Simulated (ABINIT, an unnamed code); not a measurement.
**K3AlH6 (I4/mmm): one start, several treatments of the self-energy**

Wanted: the gap of K3AlH6 (I4/mmm) under several approximations, with cost.

Program: ABINIT 10.8.3. Level of theory: LDA and many-body steps on it, plane waves. Results are calculated unless marked as measured.

## (1) Starting point

Symmetry: I4/mmm, No. 139, tetragonal system. Conventional cell: a = 5.853 Å, b = 5.853 Å, c = 9.243 Å, α = 90.00°, β = 90.00°, γ = 90.00°. K has 8 H at 2.60 to 2.95 Å nearest. Nearest to K lie 2 H at 2.69 Å. Nearest to Al lie 6 H at 1.73 to 1.93 Å. Nearest to H lie 1 Al at 1.73 Å and 5 H at 2.39 to 2.60 Å and 2 K at 2.60 Å. H has 1 Al at 1.93 Å and 4 H at 2.60 Å and 5 K at 2.69 to 2.95 Å nearest. Farther neighbours are not listed.

The cell and positions are those that the Materials Project relaxed with its own functionals (PBE, PBE+U or r2SCAN), kept fixed.

## (2) Empty states on the mesh, 2×2×2 mesh, 301 bands

This step: ABINIT 10.8.3; DFT, LDA, plane waves, norm-conserving pseudopotentials.

The sums over transitions need many empty states on a uniform mesh; this step solves for them.

File run.abi:

```
acell 3*1.0 Angstrom
rprim 
  -2.926296000000 2.926296000000 4.621290000000
  2.926296000000 -2.926296000000 4.621290000000
  2.926296000000 2.926296000000 -4.621290000000
ntypat 3
znucl 19 13 1
natom 10
typat 1 1 1 2 3 3 3 3 3 3
xred 
  0.250000000000 0.750000000000 0.500000000000
  0.750000000000 0.250000000000 0.500000000000
  0.500000000000 0.500000000000 0.000000000000
  0.000000000000 0.000000000000 0.000000000000
  0.000000000000 0.704168000000 0.704168000000
  0.704168000000 0.000000000000 0.704168000000
  0.295832000000 0.000000000000 0.295832000000
  0.000000000000 0.295832000000 0.295832000000
  0.209262000000 0.209262000000 0.000000000000
  0.790738000000 0.790738000000 0.000000000000
pp_dirpath "pseudos"
pseudos "K.upf, Al.upf, H.upf"
ecut 32
ngkpt 2 2 2
nshiftk 1
shiftk 0 0 0
kptopt 1
chksymbreak 0
iscf -2
irdden 1
istwfk *1
nband 301
nbdbuf 26
tolwfr 1e-09
nstep 60
prtvol 0
indata_prefix "in"
outdata_prefix "out"
tmpdata_prefix "tmp"
```

The run is started by

```
OMP_NUM_THREADS=1 mpirun -n 4 abinit run.abi > log
```

Numbers of over 12 decimals in the logs are rounded to 6 here.

Log:

```text
.Version 10.8.3 of ABINIT. v10.8.2 released Aug 2026.

 Symmetries : space group I4/m m m (#139); Bravais tI (body-center tetrag.)
[... echo of the input left out ...]
== DATASET  1 ==================================================================
-   mpi_nproc: 4, omp_nthreads: 1 (-1 if OMP is not activated)

--- !DatasetInfo
iteration_state: {dtset: 1, }
dimensions: {natom: 10, nkpt: 4, mband: 301, nsppol: 1, nspinor: 1, nspden: 1, mpw: 9282, }
cutoff_energies: {ecut:  32.0, pawecutdg:  -1.0, }
[...]
2.71555    2.71555    2.72183    2.72183    2.73129    2.76183    2.76183    2.77339
   2.77896    2.78770    2.79971    2.83746    2.85547    2.87791    2.89169    2.91232
   2.94054    2.94870    2.95723    2.96576    2.97316
 prteigrs : prtvol=0 or 1, do not print more k-points.

== END DATASET(S) ==============================================================
================================================================================

 -outvars: echo values of variables after computation  --------
            nband         301
             nkpt           4
          spgroup         139
 [... the other variables as echoed above ...]

 Calculation completed.
```

Run time: 3 min. Hardware: 4 MPI ranks of Intel Xeon Platinum 8488C (Sapphire Rapids), shared host; peak memory 0.6 GiB; 12 min of CPU time.

This step gave:

| Quantity | Value |
| --- | --- |
| gap | 1.333 eV |
| k of the valence top | 0.5, 0.5, 0 |
| k of the conduction bottom | 0, 0, 0 |
| least direct gap | 1.675 eV |
| k points computed | 4 |
| lowest point of the top converged band, above the valence top | 70.5662 eV |

On this mesh the gap is 1.333 eV.

The density comes from a self-consistent run that is not shown.

## (3) Screening, 2×2×2 mesh, 122 bands, screening to 114.3 eV

The RPA dielectric matrix is built and inverted for each q.

This step: RPA screening on LDA, plane waves, norm-conserving pseudopotentials.

Edit run.abi of step 2 so:

```diff
@@ -28,10 +28,11 @@
 chksymbreak 0
-iscf -2
-irdden 1
 istwfk *1
-nband 301
-nbdbuf 26
-tolwfr 1e-09
-nstep 60
-prtvol 0
+occopt 1
+irdwfk 1
+optdriver 3
+nband 122
+ecuteps 4.2
+inclvkb 2
+awtr 1
+symchi 1
 indata_prefix "in"
```

Log:

```text
.Version 10.8.3 of ABINIT. v10.8.2 released Aug 2026.

 Symmetries : space group I4/m m m (#139); Bravais tI (body-center tetrag.)
[... echo of the input left out ...]
== DATASET  1 ==================================================================
-   mpi_nproc: 4, omp_nthreads: 1 (-1 if OMP is not activated)

--- !DatasetInfo
iteration_state: {dtset: 1, }
dimensions: {natom: 10, nkpt: 4, mband: 122, nsppol: 1, nspinor: 1, nspden: 1, mpw: 9282, }
cutoff_energies: {ecut:  32.0, pawecutdg:  -1.0, }
electrons: {nelect:   3.60000000E+01, charge:   0.00000000E+00, occopt:   1.00000000E+00, tsmear:   1.00000000E-02, }

 SCREENING: Calculation of the susceptibility and dielectric matrices

 Based on a program developped by R.W. Godby, V. Olevano, G. Onida, and L. Reining.
 Incorporated in ABINIT by V. Olevano, G.-M. Rignanese, and M. Torrent.
.Using double precision arithmetic ; gwpc =  8

[... cell and pseudopotentials left out ...]
--------------------------------------------------------------------------------

 ==== K-mesh for the wavefunctions ====
 Number of points in the irreducible wedge :     4
[... list of points left out ...]
 Together with 16 symmetry operations and time-reversal symmetry
 yields     8 points in the full Brillouin Zone.

 ==== Q-mesh for the screening function ====
 Number of points in the irreducible wedge :     4
[... list of points left out ...]
 Together with 16 symmetry operations and time-reversal symmetry
 yields     8 points in the full Brillouin Zone.

 setmesh: FFT mesh size selected  =    72x   72x   72
          total number of points  =       373248

 vcoul_init : cutoff-mode = AUXILIARY_FUNCTION
 q-points for optical limit:   1
     1)      0.000010    0.000020    0.000030

- screening: taking advantage of time-reversal symmetry
- Maximum band index for partially occupied states nbvw = 18
- Remaining bands to be divided among processors   nbcw = 104
- Number of bands treated by each node ~26

 Number of electrons calculated from density =   36.0000; Expected =   36.0000
 average of density, n =  0.033701
 r_s =    1.9205
 omega_plasma =   17.7084 [eV]

 calculating chi0 at frequencies [eV] :
  1    0.000000E+00    0.000000E+00
  2    0.000000E+00    1.770837E+01

--------------------------------------------------------------------------------
  q-point number  1        q = ( 0.000000, 0.000000, 0.000000) [r.l.u.]
--------------------------------------------------------------------------------
[... chi0 elements left out ...]
 For q-point:  0.000010 0.000020 0.000030
  dielectric constant =   3.2526
  dielectric constant without local fields =   3.7775

  Average fulfillment of the sum rule on Im[epsilon] for q-point    1 :     62.69  [%]
[... wings left out ...]
  q-point number  2        q = ( 0.500000, 0.000000, 0.000000) [r.l.u.]
--------------------------------------------------------------------------------
[... chi0 elements left out ...]
  Average fulfillment of the sum rule on Im[epsilon] for q-point    2 :     68.05  [%]

 [... 2 further q-points ...]
```

The job ended after 1.7 min (4 MPI ranks; peak memory 4.9 GiB; 6.9 min of CPU time).

This step gave:

```
ε∞ with local fields, on this mesh, along the program's q direction : 3.253
the same without local fields                                       : 3.777
plasma frequency                                                    : 17.71 eV
plane waves in the screening matrix                                 : 445
```

Local fields lower ε∞ by 14 %. On a Γ-centred mesh this coarse the value itself is usually too large, while a short band sum pulls it down.

## (4) G0W0, Godby-Needs plasmon pole

The self-energy is evaluated for the states that the input lists, and the levels follow from it, in one-shot runs by the linearised quasiparticle equation.

This step: G0W0 on LDA, plane waves, norm-conserving pseudopotentials.

Edit run.abi of step 3 so:

```diff
@@ -31,8 +31,17 @@
 irdwfk 1
-optdriver 3
+optdriver 4
 nband 122
+gwcalctyp 0
+ecutsigx 32
+symsigma 1
+nkptgw 2
+kptgw 
+  0.5000000000 0.5000000000 0.0000000000
+  0.0000000000 0.0000000000 0.0000000000
+bdgw 
+  17 20
+  17 20
 ecuteps 4.2
-inclvkb 2
-awtr 1
-symchi 1
+irdscr 1
+ppmodel 1
 indata_prefix "in"
```

Log:

```text
.Version 10.8.3 of ABINIT. v10.8.2 released Aug 2026.

 Symmetries : space group I4/m m m (#139); Bravais tI (body-center tetrag.)
[... echo of the input left out ...]
== DATASET  1 ==================================================================
-   mpi_nproc: 4, omp_nthreads: 1 (-1 if OMP is not activated)

--- !DatasetInfo
iteration_state: {dtset: 1, }
dimensions: {natom: 10, nkpt: 4, mband: 122, nsppol: 1, nspinor: 1, nspden: 1, mpw: 9282, }
cutoff_energies: {ecut:  32.0, pawecutdg:  -1.0, }
electrons: {nelect:   3.60000000E+01, charge:   0.00000000E+00, occopt:   1.00000000E+00, tsmear:   1.00000000E-02, }

 SIGMA: Calculation of the GW corrections

 Based on a program developped by R.W. Godby, V. Olevano, G. Onida, and L. Reining.
 Incorporated in ABINIT by V. Olevano, G.-M. Rignanese, and M. Torrent.
.Using double precision arithmetic ; gwpc =  8

[... cell and pseudopotentials left out ...]
--------------------------------------------------------------------------------

 ==== K-mesh for the wavefunctions ====
 Number of points in the irreducible wedge :     4
[... list of points left out ...]
 Together with 16 symmetry operations and time-reversal symmetry
 yields     8 points in the full Brillouin Zone.

 ==== Q-mesh for screening function ====
 Number of points in the irreducible wedge :     4
[... list of points left out ...]
 Together with 16 symmetry operations and time-reversal symmetry
 yields     8 points in the full Brillouin Zone.

 vcoul_init : cutoff-mode = AUXILIARY_FUNCTION
 q-points for optical limit:   1
     1)      0.000010    0.000020    0.000030
 setmesh: FFT mesh size selected  =   120x  120x  120
          total number of points  =      1728000

 Number of electrons calculated from density =   36.0000; Expected =   36.0000
 average of density, n =  0.033701
 r_s =    1.9205
 omega_plasma =   17.7084 [eV]

 === KS Band Gaps ===
  >>>> For spin  1
   Minimum direct gap =   1.6748 [eV], located at k-point      :   0.5000  0.5000  0.0000
   Fundamental gap    =   1.3325 [eV], Top of valence bands at :   0.5000  0.5000  0.0000
                                       Bottom of conduction at :   0.0000  0.0000  0.0000
 SIGMA fundamental parameters:
 PLASMON POLE MODEL  1
 number of plane-waves for SigmaX                 9207
 number of plane-waves for SigmaC and W            445
 number of plane-waves for wavefunctions          9207
 number of bands                                   122
 number of independent spin polarizations            1
 number of spinorial components                      1
 number of k-points in IBZ                           4
 number of q-points in IBZ                           4
 number of symmetry operations                      16
 number of k-points in BZ                            8
 number of q-points in BZ                            8
 number of frequencies for dSigma/dE                 9
 frequency step for dSigma/dE [eV]                0.25
 number of omega for Sigma on real axis              0
 max omega for Sigma on real axis  [eV]           0.00
 zcut for avoiding poles [eV]                     0.10

 EPSILON^-1 parameters (SCR file):
 dimension of the eps^-1 matrix on file            445
 dimension of the eps^-1 matrix used               445
 number of plane-waves for wavefunctions          9207
 number of bands                                   122
 number of q-points in IBZ                           4
 number of frequencies                               2
 number of real frequencies                          1
 number of imag frequencies                          1

 matrix elements of self-energy operator (all in [eV])

 Perturbative Calculation

--- !SelfEnergy_ee
iteration_state: {dtset: 1, }
kpoint     : [   0.500,    0.500,    0.000, ]
spin       : 1
KS_gap     :    1.675
QP_gap     :    3.713
Delta_QP_KS:    2.038
data: !SigmaeeData |
     Band     E0 <VxcDFT>   SigX SigC(E0)      Z dSigC/dE  Sig(E)    E-E0       E
       17   1.173 -10.272 -12.815   1.555   0.796  -0.256 -11.058  -0.787   0.386
       18   2.659 -11.422 -13.976   1.730   0.789  -0.268 -12.072  -0.650   2.009
       19   4.334  -7.708  -3.158  -2.899   0.841  -0.189  -6.320   1.389   5.722
       20   4.690  -8.116  -3.788  -2.803   0.834  -0.200  -6.845   1.271   5.961

--- !SelfEnergy_ee
iteration_state: {dtset: 1, }
kpoint     : [   0.000,    0.000,    0.000, ]
spin       : 1
KS_gap     :    2.919
QP_gap     :    4.931
Delta_QP_KS:    2.013
data: !SigmaeeData |
     Band     E0 <VxcDFT>   SigX SigC(E0)      Z dSigC/dE  Sig(E)    E-E0       E
       17   0.644 -10.140 -12.908   1.747   0.792  -0.263 -10.948  -0.809  -0.165
       18   1.072 -10.951 -13.994   2.042   0.784  -0.276 -11.736  -0.785   0.288
       19   3.991  -8.167  -3.850  -2.839   0.831  -0.203  -6.939   1.228   5.219
       20   5.572  -8.175  -3.251  -2.946   0.838  -0.194  -6.518   1.657   7.229

== END DATASET(S) ==============================================================
================================================================================

 -outvars: echo values of variables after computation  --------
           etotal      0.0000000000E+00
            nband         122
             nkpt           4
          spgroup         139
 [... the other variables as echoed above ...]

 Calculation completed.
```

Run time: 33 s. Hardware: 4 MPI ranks; peak memory 4.6 GiB.

Numbers from this step:

- G0W0 gap on the points computed: 3.210 eV
- starting gap on the mesh: 1.333 eV
- k of the valence top: 0.5, 0.5, 0
- k of the conduction bottom: 0, 0, 0
- Z at the valence top: 0.789
- Z at the conduction bottom: 0.831
- least direct G0W0 gap on the computed points: 3.713 eV

The gap on the mesh goes from 1.33 eV to 3.21 eV, a correction of +1.88 eV.

## (5) G0W0, Engel-Farid plasmon pole

Edit run.abi of step 4 so:

```diff
@@ -45,3 +45,3 @@
 irdscr 1
-ppmodel 1
+ppmodel 4
 indata_prefix "in"
```

Log:

```text
.Version 10.8.3 of ABINIT. v10.8.2 released Aug 2026.

 Symmetries : space group I4/m m m (#139); Bravais tI (body-center tetrag.)
[... echo of the input left out ...]
== DATASET  1 ==================================================================
-   mpi_nproc: 4, omp_nthreads: 1 (-1 if OMP is not activated)

--- !DatasetInfo
iteration_state: {dtset: 1, }
dimensions: {natom: 10, nkpt: 4, mband: 122, nsppol: 1, nspinor: 1, nspden: 1, mpw: 9282, }
cutoff_energies: {ecut:  32.0, pawecutdg:  -1.0, }
electrons: {nelect:   3.60000000E+01, charge:   0.00000000E+00, occopt:   1.00000000E+00, tsmear:   1.00000000E-02, }

 SIGMA: Calculation of the GW corrections

 Based on a program developped by R.W. Godby, V. Olevano, G. Onida, and L. Reining.
 Incorporated in ABINIT by V. Olevano, G.-M. Rignanese, and M. Torrent.
.Using double precision arithmetic ; gwpc =  8

[... cell and pseudopotentials left out ...]
--------------------------------------------------------------------------------

 ==== K-mesh for the wavefunctions ====
 Number of points in the irreducible wedge :     4
[... list of points left out ...]
 Together with 16 symmetry operations and time-reversal symmetry
 yields     8 points in the full Brillouin Zone.

 ==== Q-mesh for screening function ====
 Number of points in the irreducible wedge :     4
[... list of points left out ...]
 Together with 16 symmetry operations and time-reversal symmetry
 yields     8 points in the full Brillouin Zone.

 vcoul_init : cutoff-mode = AUXILIARY_FUNCTION
 q-points for optical limit:   1
     1)      0.000010    0.000020    0.000030
 setmesh: FFT mesh size selected  =   120x  120x  120
          total number of points  =      1728000

 Number of electrons calculated from density =   36.0000; Expected =   36.0000
[...]
number of omega for Sigma on real axis              0
 max omega for Sigma on real axis  [eV]           0.00
 zcut for avoiding poles [eV]                     0.10

 EPSILON^-1 parameters (SCR file):
 dimension of the eps^-1 matrix on file            445
 dimension of the eps^-1 matrix used               445
 number of plane-waves for wavefunctions          9207
 number of bands                                   122
 number of q-points in IBZ                           4
 number of frequencies                               2
 number of real frequencies                          1
 number of imag frequencies                          1

 matrix elements of self-energy operator (all in [eV])

 Perturbative Calculation

--- !SelfEnergy_ee
iteration_state: {dtset: 1, }
kpoint     : [   0.500,    0.500,    0.000, ]
spin       : 1
KS_gap     :    1.675
QP_gap     :    3.726
Delta_QP_KS:    2.051
data: !SigmaeeData |
     Band     E0 <VxcDFT>   SigX SigC(E0)      Z dSigC/dE  Sig(E)    E-E0       E
       17   1.173 -10.272 -12.815   1.515   0.803  -0.246 -11.097  -0.825   0.348
       18   2.659 -11.422 -13.976   1.650   0.801  -0.249 -12.146  -0.724   1.935
       19   4.334  -7.708  -3.158  -2.990   0.851  -0.175  -6.381   1.328   5.661
[...]
--- !SelfEnergy_ee
iteration_state: {dtset: 1, }
kpoint     : [   0.000,    0.000,    0.000, ]
spin       : 1
KS_gap     :    2.919
QP_gap     :    4.946
Delta_QP_KS:    2.027
data: !SigmaeeData |
     Band     E0 <VxcDFT>   SigX SigC(E0)      Z dSigC/dE  Sig(E)    E-E0       E
[...]
19   3.991  -8.167  -3.850  -2.954   0.841  -0.189  -7.021   1.146   5.137
       20   5.572  -8.175  -3.251  -3.026   0.848  -0.179  -6.565   1.610   7.182

== END DATASET(S) ==============================================================
================================================================================

 -outvars: echo values of variables after computation  --------
           etotal      0.0000000000E+00
            nband         122
             nkpt           4
          spgroup         139
 [... the other variables as echoed above ...]

 Calculation completed.
```

Run time: 29 s. Hardware: 4 MPI ranks; peak memory 4.5 GiB.

This step gave:

```
G0W0 gap on the points computed              : 3.202 eV
starting gap on the mesh                     : 1.333 eV
k of the valence top                         : 0.5, 0.5, 0
k of the conduction bottom                   : 0, 0, 0
Z at the valence top                         : 0.801
Z at the conduction bottom                   : 0.841
least direct G0W0 gap on the computed points : 3.726 eV
```

Against G0W0 in ABINIT (2×2×2 mesh, 122 bands, screening to 114.3 eV, Godby-Needs plasmon pole), the gap moves by −0.008 eV.

## (6) G0W0, Hybertsen-Louie plasmon pole

Edit run.abi of step 5 so:

```diff
@@ -45,3 +45,3 @@
 irdscr 1
-ppmodel 4
+ppmodel 2
 indata_prefix "in"
```

Log:

```text
.Version 10.8.3 of ABINIT. v10.8.2 released Aug 2026.

 Symmetries : space group I4/m m m (#139); Bravais tI (body-center tetrag.)
[... echo of the input left out ...]
== DATASET  1 ==================================================================
-   mpi_nproc: 4, omp_nthreads: 1 (-1 if OMP is not activated)

--- !DatasetInfo
iteration_state: {dtset: 1, }
dimensions: {natom: 10, nkpt: 4, mband: 122, nsppol: 1, nspinor: 1, nspden: 1, mpw: 9282, }
cutoff_energies: {ecut:  32.0, pawecutdg:  -1.0, }
[...]
Band     E0 <VxcDFT>   SigX SigC(E0)      Z dSigC/dE  Sig(E)    E-E0       E
[...]
19   3.991  -8.167  -3.850  -3.014   0.872  -0.147  -7.032   1.135   5.126
       20   5.572  -8.175  -3.251  -3.187   0.874  -0.145  -6.658   1.517   7.089

== END DATASET(S) ==============================================================
================================================================================

 -outvars: echo values of variables after computation  --------
           etotal      0.0000000000E+00
            nband         122
             nkpt           4
          spgroup         139
 [... the other variables as echoed above ...]

 Calculation completed.
```

Elapsed: 34 s, on 4 MPI ranks; peak memory 4.6 GiB; 2.2 min of CPU time.

This step gave:

| Quantity | Value |
| --- | --- |
| G0W0 gap on the points computed | 3.407 eV |
| starting gap on the mesh | 1.333 eV |
| k of the valence top | 0.5, 0.5, 0 |
| k of the conduction bottom | 0, 0, 0 |
| least direct G0W0 gap on the computed points | 3.811 eV |

Against G0W0 in ABINIT (2×2×2 mesh, 122 bands, screening to 114.3 eV, Godby-Needs plasmon pole), the gap moves by +0.197 eV.

(Part 1 of 2 ends here.)

[Paths, hosts, dates, memory and timing lines, banners, echoed tables and standing remarks are left out of the program output.]

[Logs are printed without paths, hosts, clocks, repeated set-up lines and the standing remarks that a program may print on its own settings, such as how far it seeks lower states.]

[Runs of the session that timed out or met a known fault of the program may be left out.]

[Hosts, paths, dates, database ids (printed as entryN), source tags and the programs' standing remarks are cut or masked in the printed files.]

[G0W0 gaps are taken among the corrected bands and points alone; a level outside them can change the order at an edge.]

[Where the unnamed code stands beside ABINIT at settings called matched, ABINIT's density can come from a denser mesh and the files from another edition; pairs whose starting gaps differed by over 0.03 eV were left out, so agreement reads better than it is.]
